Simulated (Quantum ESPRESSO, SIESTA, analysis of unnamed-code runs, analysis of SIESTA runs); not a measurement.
# RbCl (Fm-3m):V_Cl, a ladder of methods on one cell (SIESTA), part 4 of 5

We place the charge-transition levels of V_Cl in RbCl (Fm-3m) with atom-centred orbitals, then repeat the energies at other levels of method to see what holds. Model: a cell of 72 host atoms with 1 Cl taken out.

SIESTA 5.4.2; SIESTA numerical-orbital DFT, PBEsol, DZP basis, PseudoDojo 0.4.1 potentials converted to PSML; charged supercells in a uniform background, point-charge correction with alignment at far sites.

So far. Step 6 (SIESTA, PBEsol, DZP, mesh 300 Ry, energy shift 0.01 Ry …): Against the first level the gap goes from 4.64 to 4.62 eV, and the level that moves most, (+1/0), from 3.70 to 3.64 eV.

## 7. SIESTA, PBEsol, DZP, mesh 300 Ry, energy shift 0.002 Ry, with orbitals at the vacancy, k = ¼

Level of this step: SIESTA numerical-orbital DFT, PBEsol, DZP basis, PseudoDojo 0.4.1 potentials converted to PSML; single point of a defect supercell at fixed charge in a uniform background (SIESTA).

The orbitals' energy shift goes from 0.005 to 0.002 Ry on the same structures. A smaller shift lets the orbitals reach further, at a higher cost; if the levels stay, the first range was enough.

defect.fdf reads:

```
SystemName                      Rb36Cl35
SystemLabel                     defect
NumberOfSpecies                 3
NumberOfAtoms                   72
%block ChemicalSpeciesLabel
  1   37 Rb
  2   17 Cl
  3  -17 Cl_ghost
%endblock ChemicalSpeciesLabel
LatticeConstant                 1.0 Ang
%block LatticeVectors
     0.000399000     9.958464000     9.958464000
     9.958464000     0.000399000     9.958464000
    13.277952000    13.277952000     0.000532000
%endblock LatticeVectors
AtomicCoordinatesFormat         Fractional
%block AtomicCoordinatesAndAtomicSpecies
    -0.000654270    -0.001026732     0.002254710  1
     0.167088410     0.167207811     0.124289150  2
     0.000592905     0.000854602     0.248221054  1
[... 35 atom lines left out ...]
     0.500348620     0.499793493     0.869873370  2
[... 5 atom lines left out ...]
     0.499977255     0.827046319     0.625035135  2
[... 1 atom line left out ...]
     0.499815569     0.833852252     0.874096694  2
[... 13 atom lines left out ...]
     0.826905081     0.499812318     0.625077052  2
[... 1 atom line left out ...]
     0.834071819     0.499878078     0.874006651  2
[... 5 atom lines left out ...]
     0.833707281     0.833542792     0.624377725  2
[... 2 atom lines left out ...]
     0.499999975     0.499999975     0.624999981  3
%endblock AtomicCoordinatesAndAtomicSpecies
%block kgrid.MonkhorstPack
    1   0   0  0.25
    0   1   0  0.25
    0   0   1  0.25
%endblock kgrid.MonkhorstPack
XC.Functional                   GGA
XC.Authors                      PBEsol
PAO.BasisSize                   DZP
PAO.EnergyShift                 0.002 Ry
Mesh.Cutoff                     300 Ry
NetCharge                       1.0
OccupationFunction              FD
ElectronicTemperature           0.01 eV
MaxSCFIterations                150
SCF.MustConverge                true
SCF.Mixer.Method                Pulay
SCF.Mixer.Weight                0.2
SCF.Mixer.History               10
SCF.DM.Tolerance                1.0e-4
SCF.H.Tolerance                 1.0e-3 eV
WriteForces                     true
Charge.Mulliken                 end
SaveRho                         true
SaveElectrostaticPotential      true
Charge.Hirshfeld                end
Charge.Voronoi                  end
```

Command:

```bash
$ OMP_NUM_THREADS=1 siesta defect.fdf > defect.out
```

Log:

```text
Version         : 5.4.2

                           ***********************
                           *  WELCOME TO SIESTA  *
                           ***********************

[...]
reinit: Reading from file defect.fdf

reinit: -----------------------------------------------------------------------
reinit: System Name: Rb36Cl35
reinit: -----------------------------------------------------------------------
reinit: System Label: defect
reinit: -----------------------------------------------------------------------

initatom: Reading input for the pseudopotentials and atomic orbitals ----------
Species number:   1 Atomic number:   37 Label: Rb
Species number:   2 Atomic number:   17 Label: Cl
Species number:   3 Atomic number:  -17 Label: Cl_ghost (floating PAOs)

[... pseudopotential checks and orbital generation ...]

prinput: Basis input

PAO.BasisType split

%block ChemicalSpeciesLabel
    1   37 Rb                      # Species index, atomic number, species label
    2   17 Cl                      # Species index, atomic number, species label
    3  -17 Cl_ghost                # Species index, atomic number, species label
%endblock ChemicalSpeciesLabel

%block PAO.Basis                 # Define Basis set
# WARNING: This information might be incomplete!
Rb                    4                    # Species label, number of l-shells
 n=4   0   1                         # n, l, Nzeta
   4.334
   1.000
 n=5   0   2                         # n, l, Nzeta
  12.529      9.023
   1.000      1.000
 n=4   1   1                         # n, l, Nzeta
   5.328
   1.000
 n=5   1   1                         # n, l, Nzeta
  12.529
   1.000
Cl                    2                    # Species label, number of l-shells
 n=3   0   2                         # n, l, Nzeta
[...]
(Free)E + p*V (eV/cell)   -42189.3298
Target enthalpy (eV/cell)   -42188.5030
[...]
siesta: Final energy (eV):
siesta:  Band Struct. =   -9021.750734
siesta:       Kinetic =   12408.832673
siesta:       Hartree =    8070.393192
siesta:         Exch. =  -10203.706524
siesta:         Corr. =    -911.998739
siesta:   Exch.-corr. =  -11115.705263
siesta:  Ion-electron =  -28682.821704
siesta:       Ion-ion =  -22869.201881
siesta:         Total =  -42188.502982
siesta:         Fermi =      -6.732934
[...]
siesta: Atomic forces (eV/Ang):
siesta:      1    0.013810    0.011595   -0.020111
siesta:      2   -0.004416   -0.003367    0.014395
siesta:      3   -0.016800   -0.012876    0.019142
[...]
siesta:     71    0.004433    0.003562   -0.002216
siesta:     72   -0.000099   -0.000132    0.000064
siesta: ----------------------------------------
siesta:    Tot   -0.000265    0.001578   -0.001702
[...]
siesta: Stress tensor (static) (eV/Ang**3):
siesta:     0.000351    0.000104   -0.000013
siesta:     0.000104    0.000336   -0.000011
siesta:    -0.000013   -0.000011    0.000255
[...]
siesta: Cell volume =       2633.417418 Ang**3
[...]
siesta: Pressure (static):
siesta:                Solid            Molecule  Units
siesta:          -0.00000342         -0.00000593  Ry/Bohr**3
siesta:          -0.00031397         -0.00054465  eV/Ang**3
siesta:          -0.50303846         -0.87262456  kBar
[...]
mulliken: Qtot =      568.000

Mulliken Atomic Populations:
Atom #   charge [q] valence [e]  Species
     1     0.650300    8.349700  Rb
     2    -0.623460    7.623460  Cl
     3     0.650234    8.349766  Rb
     4    -0.622158    7.622158  Cl
     5     0.632014    8.367986  Rb
     6    -0.621050    7.621050  Cl
[...]
68     0.652220    8.347780  Rb
    69    -0.620915    7.620915  Cl
    70     0.616902    8.383098  Rb
    71    -0.622239    7.622239  Cl
    72     6.995240    0.004760  Cl_ghost
 Total     8.000000

[...]
Job completed
```

On the kept structures the largest force at this level is 0.07 eV/Å, so they are close to rest here too.

By state, in eV; the first energy still holds the atoms taken out or put in:

```
charge  moment (μB)  energy over the host, electrons at the valence top  point-charge term  potential shift at far sites  its spread  correction
    −1            0                                             453.771              0.275                         0.073       0.018       0.202
     0            1                                             449.264              0.000                             -           -       0.000
    +1            0                                             445.152              0.275                         0.038       0.036       0.313
```

Against the first level the gap goes from 4.64 to 4.68 eV, and the level that moves most, (+1/0), from 3.70 to 3.80 eV.

## 8. SIESTA, PBEsol, SZP, mesh 300 Ry, energy shift 0.005 Ry, with orbitals at the vacancy, k = ¼

The basis is cut down to SZP on the same structures. It is cheaper, and shows which numbers a minimal description loses first.

Edit defect.fdf of step 7 so:

```diff
@@ -42,4 +42,4 @@
 XC.Authors                      PBEsol
-PAO.BasisSize                   DZP
-PAO.EnergyShift                 0.002 Ry
+PAO.BasisSize                   SZP
+PAO.EnergyShift                 0.005 Ry
 Mesh.Cutoff                     300 Ry
```

Log:

```text
Version         : 5.4.2

                           ***********************
                           *  WELCOME TO SIESTA  *
                           ***********************

[...]
reinit: Reading from file defect.fdf

reinit: -----------------------------------------------------------------------
reinit: System Name: Rb36Cl35
reinit: -----------------------------------------------------------------------
reinit: System Label: defect
reinit: -----------------------------------------------------------------------

initatom: Reading input for the pseudopotentials and atomic orbitals ----------
Species number:   1 Atomic number:   37 Label: Rb
Species number:   2 Atomic number:   17 Label: Cl
Species number:   3 Atomic number:  -17 Label: Cl_ghost (floating PAOs)

[... pseudopotential checks and orbital generation ...]

prinput: Basis input

PAO.BasisType split

%block ChemicalSpeciesLabel
    1   37 Rb                      # Species index, atomic number, species label
    2   17 Cl                      # Species index, atomic number, species label
    3  -17 Cl_ghost                # Species index, atomic number, species label
%endblock ChemicalSpeciesLabel

%block PAO.Basis                 # Define Basis set
# WARNING: This information might be incomplete!
Rb                    4                    # Species label, number of l-shells
 n=4   0   1                         # n, l, Nzeta
   4.008
   1.000
 n=5   0   1                         # n, l, Nzeta
  11.245
[...]
n=4   1   1                         # n, l, Nzeta
[...]
n=5   1   1                         # n, l, Nzeta
[...]
Cl                    2                    # Species label, number of l-shells
[...]
(Free)E + p*V (eV/cell)   -42157.8191
Target enthalpy (eV/cell)   -42169.6435
[...]
siesta: Final energy (eV):
siesta:  Band Struct. =   -8710.862012
siesta:       Kinetic =   12532.022538
siesta:       Hartree =    8167.632846
siesta:         Exch. =  -10231.231685
siesta:         Corr. =    -912.717435
siesta:   Exch.-corr. =  -11143.949120
siesta:  Ion-electron =  -28654.788836
siesta:       Ion-ion =  -23070.560905
siesta:         Total =  -42169.643477
siesta:         Fermi =      -5.801538
[...]
siesta: Atomic forces (eV/Ang):
siesta:      1    0.021715    0.019308   -0.029236
siesta:      2   -0.005166   -0.004059    0.013272
siesta:      3   -0.025227   -0.020604    0.028173
[...]
siesta:     71    0.004980    0.004279   -0.005165
siesta:     72   -0.000109   -0.000139    0.000048
siesta: ----------------------------------------
siesta:    Tot   -0.001021    0.000878   -0.001189
[...]
siesta: Stress tensor (static) (eV/Ang**3):
siesta:    -0.004412    0.000122   -0.000232
siesta:     0.000122   -0.004428   -0.000229
siesta:    -0.000232   -0.000229   -0.004630
[...]
siesta: Cell volume =       2633.417418 Ang**3
[...]
siesta: Pressure (static):
siesta:                Solid            Molecule  Units
siesta:           0.00004890          0.00004783  Ry/Bohr**3
siesta:           0.00449013          0.00439125  eV/Ang**3
siesta:           7.19398201          7.03555697  kBar
[...]
mulliken: Qtot =      568.000

Mulliken Atomic Populations:
Atom #   charge [q] valence [e]  Species
     1     0.366836    8.633164  Rb
     2    -0.347668    7.347668  Cl
     3     0.366591    8.633409  Rb
     4    -0.345876    7.345876  Cl
     5     0.381968    8.618032  Rb
     6    -0.345416    7.345416  Cl
[...]
68     0.401467    8.598533  Rb
    69    -0.345287    7.345287  Cl
    70     0.328609    8.671391  Rb
    71    -0.345968    7.345968  Cl
    72     7.002446   -0.002446  Cl_ghost
 Total     8.000000

[...]
Job completed
```

On the kept structures the largest force at this level is 0.07 eV/Å, so they are close to rest here too.

By state, in eV; the first energy still holds the atoms taken out or put in:

```csv
charge,moment (μB),"energy over the host, electrons at the valence top",point-charge term,potential shift at far sites,its spread,correction
−1,0,453.160,0.275,0.064,0.015,0.211
0,1,448.988,0.000,-,-,0.000
+1,0,445.332,0.275,0.033,0.036,0.308
```

Against the first level the gap goes from 4.64 to 4.46 eV, and the level that moves most, (+1/0), from 3.70 to 3.35 eV; counted from the conduction bottom it moves by 0.16 eV, so it follows the conduction band more closely, by this count alone (no common zero is set between the two levels of method).

## 9. SIESTA, PBEsol, TZP, mesh 300 Ry, energy shift 0.005 Ry, with orbitals at the vacancy, k = ¼

The basis is enlarged to TZP on the same structures. If the levels stay put, the first basis was large enough for them.

Edit defect.fdf of step 8 so:

```diff
@@ -42,3 +42,3 @@
 XC.Authors                      PBEsol
-PAO.BasisSize                   SZP
+PAO.BasisSize                   TZP
 PAO.EnergyShift                 0.005 Ry
```

Log:

```text
Version         : 5.4.2

                           ***********************
                           *  WELCOME TO SIESTA  *
                           ***********************

[...]
reinit: Reading from file defect.fdf

reinit: -----------------------------------------------------------------------
reinit: System Name: Rb36Cl35
reinit: -----------------------------------------------------------------------
reinit: System Label: defect
reinit: -----------------------------------------------------------------------

initatom: Reading input for the pseudopotentials and atomic orbitals ----------
Species number:   1 Atomic number:   37 Label: Rb
Species number:   2 Atomic number:   17 Label: Cl
Species number:   3 Atomic number:  -17 Label: Cl_ghost (floating PAOs)

[... pseudopotential checks and orbital generation ...]

prinput: Basis input

PAO.BasisType split

%block ChemicalSpeciesLabel
    1   37 Rb                      # Species index, atomic number, species label
    2   17 Cl                      # Species index, atomic number, species label
    3  -17 Cl_ghost                # Species index, atomic number, species label
%endblock ChemicalSpeciesLabel

%block PAO.Basis                 # Define Basis set
# WARNING: This information might be incomplete!
Rb                    4                    # Species label, number of l-shells
 n=4   0   1                         # n, l, Nzeta
   4.008
   1.000
 n=5   0   3                         # n, l, Nzeta
  11.245      8.471      9.316
   1.000      1.000      1.000
 n=4   1   1                         # n, l, Nzeta
   4.868
   1.000
 n=5   1   1                         # n, l, Nzeta
  11.245
   1.000
Cl                    2                    # Species label, number of l-shells
[...]
1    0.017773    0.015208   -0.027685
     2   -0.006543   -0.005464    0.015613
     3   -0.021020   -0.016457    0.026594
[...]
71    0.002918    0.002234   -0.001412
    72   -0.000192   -0.000170    0.000043
   Tot    0.000306    0.000580   -0.000152
   Max    0.027685
   Res    0.006989    sqrt( Sum f_i^2 / 3N )
   Max    0.027685    constrained
[...]
Stress tensor Voigt[x,y,z,yz,xz,xy] (kbar):        0.10        0.08        0.12       -0.12       -0.13        0.15
(Free)E + p*V (eV/cell)   -42178.7721
Target enthalpy (eV/cell)   -42178.6067
[...]
siesta: Final energy (eV):
siesta:  Band Struct. =   -8809.848709
siesta:       Kinetic =   12418.686894
siesta:       Hartree =    8071.750934
siesta:         Exch. =  -10203.090879
siesta:         Corr. =    -911.967520
siesta:   Exch.-corr. =  -11115.058399
siesta:  Ion-electron =  -28483.425247
siesta:       Ion-ion =  -23070.560905
siesta:         Total =  -42178.606722
siesta:         Fermi =      -5.793319
[...]
siesta: Stress tensor (static) (eV/Ang**3):
siesta:     0.000065    0.000094   -0.000080
siesta:     0.000094    0.000052   -0.000077
siesta:    -0.000080   -0.000077    0.000072
[...]
siesta: Cell volume =       2633.417418 Ang**3
[...]
siesta: Pressure (static):
siesta:                Solid            Molecule  Units
siesta:          -0.00000068         -0.00000217  Ry/Bohr**3
siesta:          -0.00006282         -0.00019910  eV/Ang**3
siesta:          -0.10064129         -0.31899983  kBar
[...]
mulliken: Qtot =      568.000

Mulliken Atomic Populations:
Atom #   charge [q] valence [e]  Species
     1     0.394121    8.605879  Rb
     2    -0.373006    7.373006  Cl
     3     0.393883    8.606117  Rb
     4    -0.371981    7.371981  Cl
     5     0.395368    8.604632  Rb
     6    -0.370077    7.370077  Cl
[...]
68     0.433430    8.566570  Rb
    69    -0.369887    7.369887  Cl
    70     0.352098    8.647902  Rb
    71    -0.372115    7.372115  Cl
    72     7.004128   -0.004128  Cl_ghost
 Total     8.000000

[...]
Job completed
```

On the kept structures the largest force at this level is 0.04 eV/Å, so they are close to rest here too.

By state, in eV; the first energy still holds the atoms taken out or put in:

| charge | moment (μB) | energy over the host, electrons at the valence top | point-charge term | potential shift at far sites | its spread | correction |
| --- | --- | --- | --- | --- | --- | --- |
| −1 | 0 | 453.581 | 0.275 | 0.071 | 0.018 | 0.204 |
| 0 | 1 | 449.117 | 0.000 | - | - | 0.000 |
| +1 | 0 | 445.106 | 0.275 | 0.034 | 0.035 | 0.308 |

Against the first level the gap goes from 4.64 to 4.63 eV, and the level that moves most, (+1/0), from 3.70 to 3.70 eV.

[end of part 4 of 5]

[Logs are printed without paths, hosts, clocks, repeated set-up lines and the standing remarks that a program may print on its own settings, such as how far it seeks lower states.]

[Hosts, paths, dates, database ids (printed as entryN), source tags and the programs' standing remarks are cut or masked in the printed files.]

[For some hosts the program warned that the k-mesh of the response run may be too coarse for force constants and the static dielectric constant; such warnings are not shown here.]

[Charge tables in the logs are Mulliken or Hirshfeld populations, whose sizes and signs can differ; where basis functions stand at a vacancy, SIESTA counts their charge against the missing atom's valence.]

[In relaxation paths of CP2K, step 0 can be the structure after the first move, since the trajectory file begins there, and the last row can be the final structure solved once more.]

[This study's Quantum ESPRESSO runs used version 7.5.]
